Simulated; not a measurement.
# ZrPbO3 (Pm-3m): phonons and vibrational spectra

Aim: the vibrations of ZrPbO3 (Pm-3m), their spectra, and whether the structure is stable.

Method: DFT PBEsol, scalar-relativistic, plane waves, PAW; PAW set soft_1.

### 1. Set-up

The structure is cubic, space group Pm-3m (No. 221). The conventional cell has a = 4.209 Å, b = 4.209 Å, c = 4.209 Å, α = 90.00°, β = 90.00°, γ = 90.00°. Nearest to Zr lie 6 O at 2.10 Å. Pb has 12 O at 2.98 Å nearest. Nearest to O lie 2 Zr at 2.10 Å. Farther neighbours and most contacts between anions are not listed.

### 2. Relaxation

Harmonic phonons are second derivatives at a point where the forces vanish, and they are wanted at zero stress, so atoms and cell are relaxed first.

input.yaml

```yaml
crystal:
  lattice:
    - [4.208933, 0.0, 0.0]
    - [0.0, 4.208933, 0.0]
    - [0.0, 0.0, 4.208933]
  atoms:
    - { symbol: Zr, position: [0.0, 0.0, 0.0] }
    - { symbol: Pb, position: [0.5, 0.5, 0.5] }
    - { symbol: O, position: [0.5, 0.0, 0.0] }
    - { symbol: O, position: [0.0, 0.0, 0.5] }
    - { symbol: O, position: [0.0, 0.5, 0.0] }
kpoints:
  mp_grid: { grid: [6, 6, 6] }
hamiltonian:
  xc: pbesol
  pseudopotentials: { kind: paw, paw: { folder: soft_1 }, xc_functional: pbe }
scf:
  occupations: { method: gaussian, width: 0.02 }
output:
  forces: true
  stress: true
  eigenvalues: true
relax:
  adjacent_minimum: "off"
  f_tol: 0.005
  max_steps: 80
  cell: { stress_tol: 0.05 }
```

Launch:

```bash
$ dft run input.yaml --threads 4 --pin off --max-ram 10240MiB --backend cpu --events-out ev --progress --plain --runs-dir out
```

Numbers of over 12 decimals in the logs are rounded to 6 here.

What it wrote:

```text
Engine: dft, x86_64-unknown-linux-gnu
Pseudopotentials: kind: paw
Pseudopotential: Zr, paw, valence charge 12, recommended cutoff 420 eV (normal), soft_1/Zr.paw
Pseudopotential: Pb, paw, valence charge 14, recommended cutoff 420 eV (normal), soft_1/Pb.paw
Pseudopotential: O, paw, valence charge 6, recommended cutoff 420 eV (normal), soft_1/O.paw
Functional definition: PBEsol
  exchange = pbesol_x
  correlation = pbesol_c
Crystal: 5 atoms, lattice volume = 74.562 Å³
Basis set: ecut = 420 eV, 1419 PW (Γ), exchange–correlation on 60×60×60 points (8 copies of the dense FFT grid, shifted against one another)
Bands: 27, of which v1, the nominal top of the filled ones, is band 22 counted from 1 (21 counted from 0)
Symmetry: 48 space group operations
Space group: Pm-3m (ITA 221), of the structure as read, at distance tolerance 4.2e-5 Å
k-points: 20 of 216
Non-local potential: Zr, projectors of the file, l = 0: 3, l = 1: 2, l = 2: 2, l = 3: 1
Non-local potential: Pb, projectors of the file, l = 0: 2, l = 1: 2, l = 2: 2, l = 3: 1
Non-local potential: O, projectors of the file, l = 0: 2, l = 1: 2, l = 2: 1
PAW form: soft (Blöchl's): semilocal exchange-correlation on the pseudo side does not see the compensation charge
PAW frozen core: Zr, regenerated for the run's functional, and the local potential with it (the file was generated under x = pbe(κ = 0.804, μ = 0.219515), c = pbe(β = 0.066725))
PAW frozen core: Pb, regenerated for the run's functional, and the local potential with it (the file was generated under x = pbe(κ = 0.804, μ = 0.219515), c = pbe(β = 0.066725))
PAW frozen core: O, regenerated for the run's functional, and the local potential with it (the file was generated under x = pbe(κ = 0.804, μ = 0.219515), c = pbe(β = 0.066725))
PAW one-centre angular grid: Zr, 590 points (default); XC on 64 Gauss nodes
PAW one-centre angular grid: Pb, 590 points (default); XC on 64 Gauss nodes
PAW one-centre angular grid: O, 110 points (default); XC on 64 Gauss nodes
Initial density: superposition of atomic densities (chi_scale 0.1, normalization cell, long waves kept (reshape's long-wave potential 0.00 eV rms))
Initial wavefunctions: pseudopotential atomic-orbital guess
Functional: x = pbesol(κ = 0.804, μ = 0.123457), c = pbesol(β = 0.046)
SCF iter   1: F=—  HF=-17574.228247 eV  |F-HF|=—  |Δ(HF+E_count)|=         —  Δρ=5.12e-2  dr2=3.66e0  ethr=3.10e-3  ⟨swp⟩=6.3  Hψ=2437  notcnv=0
preconditioner: auto → Resta (q_TF=auto, 2.499 Å⁻¹)  ε∞=4.3  [insulator: Δε(μ)=2.454 eV  Ē_g=15.330 eV  σ=0.020 eV  W_gap=1.00  n_scr=18 (ndim 8)  ℏωp=27.9 eV  f_vac=0.000  D(μ)=0.00/eV (n_scr^D=0)  ε∞_Penn≈4.3]
SCF iter   2: F=—  HF=-17573.441425 eV  |F-HF|=—  |Δ(HF+E_count)|=   7.87e-1  Δρ=3.02e-2  dr2=1.30e0  ethr=3.10e-3  ⟨swp⟩=3.1  Hψ=1039  notcnv=0  defer=19
SCF iter   3: F=—  HF=-17572.988585 eV  |F-HF|=—  |Δ(HF+E_count)|=   4.53e-1  Δρ=3.64e-3  dr2=1.40e-2  ethr=2.96e-3  ⟨swp⟩=3.4  Hψ=1044  notcnv=0  defer=20
SCF iter   4: F=—  HF=-17572.985224 eV  |F-HF|=—  |Δ(HF+E_count)|=   3.36e-3  Δρ=8.10e-4  dr2=4.86e-4  ethr=3.18e-5  ⟨swp⟩=3.2  Hψ=1058  notcnv=0  defer=20
SCF iter   5: F=—  HF=-17572.985329 eV  |F-HF|=—  |Δ(HF+E_count)|=   1.05e-4  Δρ=2.21e-4  dr2=3.23e-5  ethr=1.10e-6  ⟨swp⟩=2.5  Hψ=952  notcnv=0  defer=20
SCF iter   6: F=—  HF=-17572.985363 eV  |F-HF|=—  |Δ(HF+E_count)|=   3.39e-5  Δρ=5.46e-5  dr2=1.34e-6  ethr=7.34e-8  ⟨swp⟩=2.1  Hψ=854  notcnv=0  defer=20
SCF iter   7: F=-17572.985364 eV  HF=-17572.985364 eV  |F-HF|=2.36e-8  |Δ(HF+E_count)|=   7.77e-7  Δρ=1.12e-5  dr2=7.17e-8  ethr=2.27e-10  ⟨swp⟩=10.9  Hψ=2624  notcnv=0
SCF 1 converged in 7 iterations: F = -17572.985364 eV  dr2 = 7.17e-8
  greatest PAW one-centre occupation: 0.996 electrons in one spin orbital (limit 2), on the Zr atom at site 0 (counted from 0), in its partial waves of l = 0
relax step   1: F+E_penalty+E_count = -17572.98536356 eV  Δ(F+E_penalty+E_count) = +0.000e0 eV  max|allowed force component| = 9.476e-29 eV/Å  Δτ_max = 0.0000 Å  P = -7.414 GPa  Ω = 74.562 Å³  (7 SCF iters, dr2 threshold 1.00e-7 eV, accepted)
Crystal: 5 atoms, lattice volume = 69.386 Å³
Basis set: ecut = 420 eV, 1357 PW (Γ), exchange–correlation on 60×60×60 points (8 copies of the dense FFT grid, shifted against one another)
Initial density: handed on by an earlier stage of this run
Initial wavefunctions: those handed on with the density
iter 1 solved again at ethr=1.58e-4 eV; its pass at ethr=3.10e-3 eV (dr2=6.95e-2 eV) is discarded
SCF iter   1: F=—  HF=-17573.080384 eV  |F-HF|=—  |Δ(HF+E_count)|=         —  Δρ=9.55e-3  dr2=6.95e-2  ethr=1.58e-4  ⟨swp⟩=1.4  Hψ=3389  notcnv=0
preconditioner: auto → Resta (q_TF=auto, 2.529 Å⁻¹)  ε∞=4.3  [insulator: Δε(μ)=2.495 eV  Ē_g=15.820 eV  σ=0.020 eV  W_gap=1.00  n_scr=18 (ndim 8)  ℏωp=28.9 eV  f_vac=0.000  D(μ)=0.00/eV (n_scr^D=0)  ε∞_Penn≈4.3]
SCF iter   2: F=—  HF=-17573.061961 eV  |F-HF|=—  |Δ(HF+E_count)|=   1.84e-2  Δρ=3.58e-3  dr2=1.32e-2  ethr=1.58e-4  ⟨swp⟩=2.4  Hψ=812  notcnv=0
SCF iter   3: F=—  HF=-17573.058157 eV  |F-HF|=—  |Δ(HF+E_count)|=   3.80e-3  Δρ=1.52e-3  dr2=2.67e-3  ethr=2.99e-5  ⟨swp⟩=2.0  Hψ=790  notcnv=0  defer=7
SCF iter   4: F=—  HF=-17573.057350 eV  |F-HF|=—  |Δ(HF+E_count)|=   8.07e-4  Δρ=2.25e-4  dr2=3.24e-5  ethr=6.06e-6  ⟨swp⟩=2.2  Hψ=992  notcnv=0  defer=11
SCF iter   5: F=—  HF=-17573.057381 eV  |F-HF|=—  |Δ(HF+E_count)|=   3.15e-5  Δρ=4.43e-5  dr2=1.32e-6  ethr=7.37e-8  ⟨swp⟩=2.0  Hψ=920  notcnv=0  defer=11
SCF iter   6: F=-17573.057382 eV  HF=-17573.057382 eV  |F-HF|=1.81e-8  |Δ(HF+E_count)|=   1.07e-6  Δρ=9.56e-6  dr2=5.13e-8  ethr=1.14e-9  ⟨swp⟩=8.0  Hψ=2451  notcnv=0
SCF 2 converged in 6 iterations: F = -17573.057382 eV  dr2 = 5.13e-8
  greatest PAW one-centre occupation: 0.997 electrons in one spin orbital (limit 2), on the Zr atom at site 0 (counted from 0), in its partial waves of l = 0
relax step   2: F+E_penalty+E_count = -17573.05738227 eV  Δ(F+E_penalty+E_count) = -7.202e-2 eV  max|allowed force component| = 1.935e-28 eV/Å  Δτ_max = 0.0000 Å  P = +4.352 GPa  Ω = 69.386 Å³  energy of the carried Pulay correction = +1.066e-2 eV  (6 SCF iters, dr2 threshold 5.00e-7 eV, accepted)
Crystal: 5 atoms, lattice volume = 71.215 Å³
iter 1 solved again at ethr=2.48e-5 eV; its pass at ethr=3.10e-3 eV (dr2=1.09e-2 eV) is discarded
SCF iter   1: F=—  HF=-17573.079376 eV  |F-HF|=—  |Δ(HF+E_count)|=         —  Δρ=3.70e-3  dr2=1.08e-2  ethr=2.48e-5  ⟨swp⟩=1.2  Hψ=3287  notcnv=0
preconditioner: auto → Resta (q_TF=auto, 2.518 Å⁻¹)  ε∞=4.3  [insulator: Δε(μ)=2.268 eV  Ē_g=15.681 eV  σ=0.020 eV  W_gap=1.00  n_scr=18 (ndim 8)  ℏωp=28.5 eV  f_vac=0.000  D(μ)=0.00/eV (n_scr^D=0)  ε∞_Penn≈4.3]
SCF iter   2: F=—  HF=-17573.076809 eV  |F-HF|=—  |Δ(HF+E_count)|=   2.57e-3  Δρ=1.49e-3  dr2=2.60e-3  ethr=2.45e-5  ⟨swp⟩=2.7  Hψ=877  notcnv=0
SCF iter   3: F=—  HF=-17573.075951 eV  |F-HF|=—  |Δ(HF+E_count)|=   8.57e-4  Δρ=3.09e-4  dr2=1.43e-4  ethr=5.91e-6  ⟨swp⟩=2.2  Hψ=882  notcnv=0
SCF iter   4: F=—  HF=-17573.075941 eV  |F-HF|=—  |Δ(HF+E_count)|=   1.01e-5  Δρ=6.55e-5  dr2=4.08e-6  ethr=3.24e-7  ⟨swp⟩=2.4  Hψ=813  notcnv=0
iter 5 did not close the SCF: its close was put off for the readings that it lacked (scf_convergence_deferred on its scf_iter line)
SCF iter   5: F=-17573.075941 eV  HF=-17573.075941 eV  |F-HF|=2.40e-8  |Δ(HF+E_count)|=   1.12e-7  Δρ=1.37e-5  dr2=1.29e-7  ethr=9.28e-9  ⟨swp⟩=2.1  Hψ=848  notcnv=0
SCF iter   6: F=-17573.075941 eV  HF=-17573.075941 eV  |F-HF|=1.57e-9  |Δ(HF+E_count)|=   4.28e-8  Δρ=3.05e-6  dr2=6.07e-9  ethr=2.93e-10  ⟨swp⟩=3.4  Hψ=2219  notcnv=0
SCF 3 converged in 6 iterations: F = -17573.075941 eV  dr2 = 6.07e-9
relax step   3: F+E_penalty+E_count = -17573.07594092 eV  Δ(F+E_penalty+E_count) = -1.856e-2 eV  max|allowed force component| = 3.090e-30 eV/Å  Δτ_max = 0.0000 Å  P = -0.320 GPa  Ω = 71.215 Å³  energy of the carried Pulay correction = +6.805e-3 eV  (6 SCF iters, dr2 threshold 5.00e-7 eV, accepted)
[...]
relax step   4: F+E_penalty+E_count = -17573.07634099 eV  Δ(F+E_penalty+E_count) = -4.001e-4 eV  max|allowed force component| = 2.736e-28 eV/Å  Δτ_max = 0.0000 Å  P = -0.012 GPa  Ω = 71.086 Å³  energy of the carried Pulay correction = +7.072e-3 eV  (6 SCF iters, dr2 threshold 2.56e-7 eV, accepted)
[...]
relax step   5: F+E_penalty+E_count = -17573.07132527 eV  Δ(F+E_penalty+E_count) = +5.016e-3 eV  max|allowed force component| = 6.763e-29 eV/Å  Δτ_max = 0.0000 Å  P = -0.164 GPa  Ω = 71.086 Å³  stress off target by 1.64e-1 GPa  SCF on the basis re-selected at this cell (its energy is not comparable with the rows above)  (6 SCF iters)
[...]
relax step   6: F+E_penalty+E_count = -17573.07149647 eV  Δ(F+E_penalty+E_count) = -1.712e-4 eV  max|allowed force component| = 1.047e-29 eV/Å  Δτ_max = 0.0000 Å  P = +0.000 GPa  Ω = 71.018 Å³  energy of the carried Pulay correction = +1.363e-4 eV  (6 SCF iters, dr2 threshold 6.73e-8 eV, accepted)
iter 1 solved again at ethr=2.22e-8 eV; its pass at ethr=3.10e-3 eV (dr2=9.75e-6 eV) is discarded
SCF iter   1: F=—  HF=-17573.071250 eV  |F-HF|=—  |Δ(HF+E_count)|=         —  Δρ=1.27e-5  dr2=1.86e-8  ethr=2.22e-8  ⟨swp⟩=3.4  Hψ=4267  notcnv=0
preconditioner: auto → Resta (q_TF=auto, 2.519 Å⁻¹)  ε∞=4.3  [insulator: Δε(μ)=2.339 eV  Ē_g=15.699 eV  σ=0.020 eV  W_gap=1.00  n_scr=18 (ndim 8)  ℏωp=28.6 eV  f_vac=0.000  D(μ)=0.00/eV (n_scr^D=0)  ε∞_Penn≈4.3]
SCF iter   2: F=—  HF=-17573.071272 eV  |F-HF|=—  |Δ(HF+E_count)|=   2.13e-5  Δρ=5.15e-6  dr2=3.15e-9  ethr=4.23e-11  ⟨swp⟩=3.0  Hψ=1320  notcnv=0
SCF iter   3: F=—  HF=-17573.071272 eV  |F-HF|=—  |Δ(HF+E_count)|=   2.23e-9  Δρ=2.44e-6  dr2=8.44e-10  ethr=7.16e-12  ⟨swp⟩=1.0  Hψ=540  notcnv=0
iter 4 did not close the SCF: its close was put off for the readings that it lacked (scf_convergence_deferred on its scf_iter line)
SCF iter   4: F=-17573.071272 eV  HF=-17573.071272 eV  |F-HF|=0.00e0  |Δ(HF+E_count)|=  6.73e-10  Δρ=3.04e-7  dr2=1.41e-11  ethr=1.92e-12  ⟨swp⟩=2.2  Hψ=741  notcnv=0
iter 5 did not close the SCF: its close was put off for the readings that it lacked (scf_convergence_deferred on its scf_iter line)
SCF iter   5: F=-17573.071272 eV  HF=-17573.071272 eV  |F-HF|=0.00e0  |Δ(HF+E_count)|=  3.64e-12  Δρ=1.12e-7  dr2=1.98e-12  ethr=1.00e-12  ⟨swp⟩=1.0  Hψ=540  notcnv=0
iter 6 did not close the SCF: its close was put off for the readings that it lacked (scf_convergence_deferred on its scf_iter line)
SCF iter   6: F=-17573.071272 eV  HF=-17573.071272 eV  |F-HF|=0.00e0  |Δ(HF+E_count)|=    0.00e0  Δρ=3.36e-8  dr2=1.63e-13  ethr=1.00e-12  ⟨swp⟩=1.0  Hψ=540  notcnv=0
iter 7 did not close the SCF: its close was put off for the readings that it lacked (scf_convergence_deferred on its scf_iter line)
SCF iter   7: F=-17573.071272 eV  HF=-17573.071272 eV  |F-HF|=0.00e0  |Δ(HF+E_count)|=  3.64e-12  Δρ=1.06e-8  dr2=2.22e-14  ethr=1.00e-12  ⟨swp⟩=1.0  Hψ=540  notcnv=0
SCF iter   8: F=-17573.071272 eV  HF=-17573.071272 eV  |F-HF|=3.64e-12  |Δ(HF+E_count)|=  7.28e-12  Δρ=4.37e-9  dr2=2.70e-15  ethr=1.00e-12  ⟨swp⟩=1.6  Hψ=1195  notcnv=0
SCF 7 converged in 8 iterations: F = -17573.071272 eV  dr2 = 2.70e-15
relax step   7: F+E_penalty+E_count = -17573.07127174 eV  Δ(F+E_penalty+E_count) = +2.247e-4 eV  max|allowed force component| = 1.975e-29 eV/Å  Δτ_max = 0.0000 Å  P = -0.002 GPa  Ω = 71.018 Å³  stress off target by 1.88e-3 GPa  SCF on the basis re-selected at this cell (its energy is not comparable with the rows above)  (8 SCF iters)
basis re-selected at this cell: Δ(F+E_penalty+E_count) = +2.247e-4 eV, ΔP = -0.002 GPa vs the last step (what re-selecting the basis moved, of the pressure what is left beyond the Pulay correction that the steps carried, after the strain that the cell walked since its last selection, with what the two solves' SCF thresholds leave and, on support functions, any second-order correction that the steps lacked; it is no m [...]
SCF converged after 8 iterations
Free energy (F): -17573.071272 eV
Harris-Foulkes:  -17573.071272 eV  (|F-HF|=3.64e-12)
Internal energy: -17573.071272 eV  (E = F + TS)
E sigma→0 (E₀):  -17573.071272 eV
Fermi energy:    10.834375 eV
--- Per-component energies (eV) ---
  E_band       = -118.131839
  E_kinetic    = 1111.894027
  E_local      = -2420.945952  (includes V_loc(G=0)·N_el)
  E_nonlocal   = 538.295521
  E_hartree    = 867.580327
  E_xc         = -572.604003
  E_vxc        = -595.720304  (∫ρ·V_xc dr)
  E_paw        = -13617.970769  (= ΣΔE_a)
  E_vpaw       = -486.818106  (= ΣTr[D̂ρ^β])
  E_aug_tail   = 0.002322  (compensation charges beyond the density's cutoff)
  E_ewald      = -3479.656500
  E_core_change = 0.333755  (= ΣΔE_core)
  E_smearing   = -0.000000  (= −TS)
  E_closure    = 0.000000  (closes the sum)
  Σ components = -17573.071272   (vs F -17573.071272, Δ=0.00e0)
--- Forces (eV/Å), atoms counted from 1 ---
  atom   1  Zr    -0.00000000     0.00000000     0.00000000
  atom   2  Pb    -0.00000000    -0.00000000     0.00000000
  atom   3  O     -0.00000000     0.00000000    -0.00000000
  atom   4  O      0.00000000    -0.00000000    -0.00000000
  atom   5  O      0.00000000    -0.00000000     0.00000000
  max |Σ_I F_I| component: 2.75e-29 eV/Å
--- Stress (GPa, compression-positive) ---
       -0.001878      -0.000000       0.000000
       -0.000000      -0.001878      -0.000000
        0.000000      -0.000000      -0.001878
  P = ⅓ Tr σ = -0.0019 GPa (-0.019 kbar)
--- Band table (eV; the first three rows and the last of 20) ---
  k-point 0: bands = [... 18 lower, 8.6312, 9.2827, 9.2827, 9.2827, 13.3652, 13.3652, 13.3652, 16.1531, ... 1 higher]
  k-point 1: bands = [... 18 lower, 8.5665, 8.6740, 9.2412, 9.2412, 13.3764, 13.8863, 13.8863, 14.8372, ... 1 higher]
  k-point 2: bands = [... 18 lower, 8.4432, 8.9938, 9.2297, 9.2297, 13.0026, 13.3991, 14.6552, 14.6552, ... 1 higher]
  k-point 19: bands = [... 18 lower, 6.1208, 9.6392, 9.6392, 9.6392, 15.3543, 15.3543, 15.3543, 16.9514, ... 1 higher]
--- Relaxed structure (5 steps of the walk, 5 accepted, 2 SCFs on fresh bases) ---
  F+E_penalty+E_count = -17573.07127174 eV   max|allowed force component| = 1.975e-29 eV/Å   (the final SCF, on the basis selected at the relaxed cell)
  cell:  # Å, volume = 71.0182 Å³
    - [4.141172, 0, 0]
    - [0, 4.141172, 0]
    - [0, 0, 4.141172]
  atoms:
    - { symbol: Zr, position: [0, 0, 0] }
    - { symbol: Pb, position: [0.5, 0.5, 0.5] }
    - { symbol: O, position: [0.5, 0, 0] }
    - { symbol: O, position: [0, 0, 0.5] }
    - { symbol: O, position: [0, 0.5, 0] }
```

Elapsed: 6.8 s, on 4 threads of Intel Xeon Platinum 8259CL at 2.50GHz (Skylake/Cascade Lake), shared host; peak memory 0.47 GiB; 22 s of CPU time.

Step by step:

| step | energy less that of the first step (eV) | largest force component (eV/Å) | pressure (GPa) | volume (Å³) |
| --- | --- | --- | --- | --- |
| 1 | 0.0000 | 0.0000 | -7.41 | 74.56 |
| 2 | -0.0720 | 0.0000 | 4.35 | 69.39 |
| 3 | -0.0906 | 0.0000 | -0.32 | 71.21 |
| 4 | -0.0910 | 0.0000 | -0.01 | 71.09 |
| 5* | -0.0860 | 0.0000 | -0.16 | 71.09 |
| 6 | -0.0861 | 0.0000 | 0.00 | 71.02 |
| 7* | -0.0859 | 0.0000 | 0.00 | 71.02 |

Relaxation steps marked * repeat the geometry before them on a plane-wave basis chosen anew for their cell, so energy and pressure can jump there.

Forces are held to the 48 operations that the run works with; a distortion that breaks them can't arise in this run.

| conventional cell, symmetrised | before | after | change |
| --- | --- | --- | --- |
| a (Å) | 4.209 | 4.141 | -1.6 % |
| b (Å) | 4.209 | 4.141 | -1.6 % |
| c (Å) | 4.209 | 4.141 | -1.6 % |
| volume (Å³/atom) | 14.91 | 14.20 | -4.8 % |

Numbers from this step:

```yaml
pressure: -0.001878 GPa
gap_on_the_k_mesh: 2.339 eV
volume_per_atom: 14.20 Å³
direct_gap_on_mesh: 2.362 eV
```

In this step the volume went from 14.91 to 14.20 Å³/atom.

(Part 1 of 3 ends here.)

[Logs are printed without paths, hosts, clocks, repeated set-up lines and the standing remarks that a program may print on its own settings, such as how far it seeks lower states.]

[Hosts, paths, dates, database ids (printed as entryN), source tags and the programs' standing remarks are cut or masked in the printed files.]
